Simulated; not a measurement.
# CrGe: which magnetic order is lowest, part 2 of 2

Aim: find out whether CrGe carries moments, and which collinear order costs least.

Plane-wave spin-polarised DFT; first run at PBEsol; each input names its own settings.

So far, largest site moment (μB): step 2 (order 1, typed as ferro ++++) 0.786; step 3 (run 2 (antiferro ++−−)) 0.720.

### Step 4. Start 3: antiferro q=(0,0,1/2) +−+−−++− (continued)

Level of this step: PBEsol; plane-wave spin-polarised DFT, collinear, default PAW files, self-consistent single point.

Site moment by atom:

```csv
atom,site moment (μB)
Cr1,0.61
Cr2,-0.61
Cr3,1.08
Cr4,-1.08
Cr5,-1.08
Cr6,1.08
Cr7,0.61
Cr8,-0.61
Ge9,0.01
Ge10,-0.01
Ge11,-0.02
Ge12,0.02
Ge13,-0.02
Ge14,0.02
Ge15,-0.01
Ge16,0.01
```

The run ends antiferromagnetic, with moments up to 1.08 μB, 0.842 meV an atom above the first run in free energy.

### Step 5. Run 4 (antiferro q=(0,1/2,1/2) +−+−+−+−)

This order needs a doubled cell of 16 atoms.

This run holds the same structure in another cell (b 4.768 → 9.535 Å, c 9.535 → 6.742 Å, α 90.0 → 45.0°).

input.yaml

```yaml
crystal:
  lattice:
    - [4.767543, 0.0, 0.0]
    - [0.0, 9.535086, 0.0]
    - [0.0, 4.767543, 4.767543]
  atoms:
    - { symbol: Cr, position: [0.13713, 0.0, 0.13713], spin: 2.5 }
    - { symbol: Cr, position: [0.13713, 0.5, 0.13713], spin: -2.5 }
    - { symbol: Cr, position: [0.36287, 0.11287, 0.63713], spin: 2.5 }
    - { symbol: Cr, position: [0.36287, 0.61287, 0.63713], spin: -2.5 }
    - { symbol: Cr, position: [0.63713, 0.75, 0.86287], spin: 2.5 }
    - { symbol: Cr, position: [0.63713, 0.25, 0.86287], spin: -2.5 }
    - { symbol: Cr, position: [0.86287, 0.13713, 0.36287], spin: 2.5 }
    - { symbol: Cr, position: [0.86287, 0.63713, 0.36287], spin: -2.5 }
    - { symbol: Ge, position: [0.844875, 0.0, 0.844875] }
    - { symbol: Ge, position: [0.844875, 0.5, 0.844875] }
    - { symbol: Ge, position: [0.655125, 0.905125, 0.344875] }
    - { symbol: Ge, position: [0.655125, 0.405125, 0.344875] }
    - { symbol: Ge, position: [0.344875, 0.25, 0.155125] }
    - { symbol: Ge, position: [0.344875, 0.75, 0.155125] }
    - { symbol: Ge, position: [0.155125, 0.844875, 0.655125] }
    - { symbol: Ge, position: [0.155125, 0.344875, 0.655125] }
magnetization:
  spin_polarized: true
kpoints:
  mp_grid: { grid: [8, 4, 8] }
hamiltonian:
  xc: pbesol
scf:
  occupations: { method: fermi_dirac, width: 0.1 }
  lower_state_search: "off"
checkpoint:
  write: ground.run
  compress: false
  write_wavefunctions: false
  write_every: 100000
```

On the command line:

```
> dft run input.yaml --threads 4 --pin off --max-ram 8192MiB --backend cpu --events-out ev --progress --plain --runs-dir out
```

Numbers of over 12 decimals in the logs are rounded to 6 here.

The program printed:

```text
Engine: dft, aarch64-unknown-linux-gnu
Pseudopotentials: kind: paw
Pseudopotential: Cr, paw, valence charge 14, recommended cutoff 420 eV (normal), Cr.paw
Pseudopotential: Ge, paw, valence charge 14, recommended cutoff 420 eV (normal), Ge.paw
Functional definition: PBEsol
  exchange = pbesol_x
  correlation = pbesol_c
Crystal: 16 atoms, lattice volume = 216.727 Å³
Basis set: ecut = 420 eV, 4199 PW (Γ)
Bands: 147, of which v1, the nominal top of the filled ones, is band 112 counted from 1 (111 counted from 0)
Symmetry: 1 space group operations
[...]
SCF iter  27: F=—  HF=-60822.341931 eV  |F-HF|=—  |Δ(HF+E_count)|=   6.54e-6  Δρ=5.73e-5 (↑5.73e-5 ↓5.73e-5)  dr2=9.08e-6  dr2_m=4.37e-6  M=0.000 μB ∫|m|=7.691 μB  β_m=0.93  ethr=3.53e-9  ⟨swp⟩=2.1  Hψ=33609  notcnv=0  defer=1437
SCF iter  28: F=—  HF=-60822.341941 eV  |F-HF|=—  |Δ(HF+E_count)|=   9.30e-6  Δρ=1.22e-4 (↑1.22e-4 ↓1.22e-4)  dr2=1.64e-4  dr2_m=4.62e-6  M=0.000 μB ∫|m|=7.693 μB  β_m=0.77  ethr=3.53e-9  ⟨swp⟩=2.0  Hψ=33817  notcnv=0  defer=1437  recentre
Error: SIGTERM received: cancelled by the caller after 28 completed SCF iterations
```

Wall time 4.9 min (4 threads of Arm Neoverse V2, shared host); peak memory 4.3 GiB.

Residual by cycle:

cycle, log10 residual and a bar from the least value:
```
        1        2.0 ##############################
        3        0.0 ######################
        6       -1.0 #################
        8        0.1 ######################
       11       -1.6 ##############
       13       -1.2 ################
       16       -3.1 ########
       18       -2.2 ############
       21       -2.9 #########
       23       -3.0 ########
       26       -4.9 
       28       -3.8 #####
```

The run was cut off at its time limit.

After 28 cycles the residual stands at 1.6e-4.

The program's message: “Error: SIGTERM received: cancelled by the caller after 28 completed SCF iterations”

### Step 6. The states side by side

Lowest of the starts tried; no proof of the ground state. Ranking, by row:

```csv
typed order,final state,order kept,energy over the lowest (meV an atom),energy (meV a magnetic atom),largest moment (μB),net moment (μB a cell),atoms
ferro ++++,ferromagnetic,yes,0,0,0.786,3.212,8
"antiferro q=(0,0,1/2) +-+--++-",antiferromagnetic,yes,0.842,1.684,1.082,0,16
antiferro ++--,antiferromagnetic,yes,4.412,8.824,0.72,-0.002,8
```

### Step 7. Against a Heisenberg model

Couplings from a run on the lowest state (constrained moments), for some of the shells:

```csv
pair,distance (Å),mean J (meV),range within the shell (meV)
Cr–Cr,2.92,-0.626,0
Cr–Cr,4.34,0.156,0
Cr–Cr,4.58,0.782,0
Cr–Cr,4.77,-0.141,0
Cr–Cr,5.59,0.133,0
Cr–Cr,6.45,0.108,0
Cr–Cr,6.61,0.0613,0
Cr–Cr,6.74,-0.0426,0.28
Cr–Cr,7.20,-0.169,0
Cr–Cr,7.50,0.0903,0
```

With E = −Σ J e·e over ordered pairs, summed pair by pair out to 8.63 Å, the orders cost (meV a magnetic atom):

```csv
typed order,self-consistent,from the couplings
ferro ++++,0.0,0.0
"antiferro q=(0,0,1/2) +-+--++-",1.7,1.6
antiferro ++--,8.8,4.9
```

### Step 8. Outcome

* lowest state found: ferromagnetic (typed ferro ++++)
* largest site moment in that state: 0.786 μB
* net moment a cell in that state: 3.21 μB
* next state: antiferromagnetic, 1.68 meV a magnetic atom higher

In words: Of the runs that finished, the ferromagnetic state from the start «ferro ++++» lies lowest, with moments up to 0.786 μB, 1.7 meV a magnetic atom below the next, an antiferromagnetic state. The two lowest states lie so close that the mesh, the functional or spin–orbit coupling could swap them. A coupling run on the lowest state with moments reads a negative rotation (-3.6 meV a cell at q = (0.00, 0.38, 0.25) of its cell, a point of a coarse mesh), so another order, collinear or not, may lie lower; for orders in the ranking the self-consistent energies outweigh this reading. The couplings rank the orders as the self-consistent runs do; the largest miss is 3.90 meV, on an order at 8.82 meV. Not in the ranking, since the run did not finish: «antiferro q=(0,1/2,1/2) +−+−+−+−». These are free energies at a smearing of 0.1 eV.

Caveats: Only free energies at a smearing of 0.1 eV are compared; with states at the Fermi level the differences shift at zero width. Only the starts of this study were tried, which is no proof of the ground state: further patterns and wavevectors are not in the ranking. The cell is a computed entry of a database, at its computed volume; whether it is the phase that this substance takes at low temperature was not checked, so the results belong to this structure alone. The program's own search for lower states was off in the run that this rests on.

[Logs and program files are shortened in this print: banners, set-up blocks, solver, clock and traceback lines can be left out without a mark of their own.]

[Logs are printed without paths, hosts, clocks, repeated set-up lines and the standing remarks that a program may print on its own settings, such as how far it seeks lower states.]

[Hosts, paths, dates, database ids (printed as entryN), source tags and the programs' standing remarks are cut or masked in the printed files.]

[Where a cell is said to come from a database of computed structures, the database is the Materials Project.]
